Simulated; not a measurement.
An input for the program (Mg2Si (Fm-3m)):

```yaml
crystal:
  lattice:
    - [0.0, 3.175, 3.175]
    - [3.175, 0.0, 3.175]
    - [3.175, 3.175, 0.0]
  atoms:
    - { symbol: Mg, position: [0.25, 0.25, 0.25] }
    - { symbol: Mg, position: [0.75, 0.75, 0.75] }
    - { symbol: Si, position: [0.0, 0.0, 0.0] }
kpoints:
  mp_grid: { grid: [4, 4, 4] }
  band_path:
    path:
      - [0.0, 0.0, 0.0]
      - [0.5, 0.0, 0.5]
      - [0.625, 0.25, 0.625]
      - [0.375, 0.375, 0.75]
      - [0.5, 0.5, 0.5]
      - [0.5, 0.25, 0.75]
    npoints: 1
hamiltonian:
  xc: hf
  pseudopotentials: { kind: paw, paw: { folder: soft_1 } }
scf:
  occupations: { method: fixed }
  n_extra_bands: 5
output:
  eigenvalues: true
  write_density: true
  write_potential: true
  elf: true
  volumetric_format: npy
```

```sh
dft run input.yaml --threads 3 --pin off --max-ram 92160MiB --backend cuda --events-out ev --progress --plain --runs-dir out --devices 1 --max-vram 13GiB
```

Q: How long will it take on 1 × NVIDIA H100 80GB HBM3 (shared by 6 runs) with 3 threads of AMD EPYC 7R13 (Zen 3), shared host, and how much memory?

It took 18 s; on shared hardware allow 8.9 s to 36 s. Peak host memory was 1.0 GiB. The sizes that set the cost: 1243 plane waves a state, 8 irreducible k points and 18 SCF cycles.

Exact exchange couples every pair of k points and filled bands, so it costs far more than a semilocal run.

[Paths, hosts, dates, memory and timing lines, banners, echoed tables and standing remarks are left out of the program output.]

[Logs are printed without paths, hosts, clocks, repeated set-up lines and the standing remarks that a program may print on its own settings, such as how far it seeks lower states.]

[Runs of the session that timed out or met a known fault of the program may be left out.]

[Cells called generated may have been cut or substituted from an entry of the Crystallography Open Database or the Materials Project.]

[Hosts, paths, dates, database ids (printed as entryN), source tags and the programs' standing remarks are cut or masked in the printed files.]
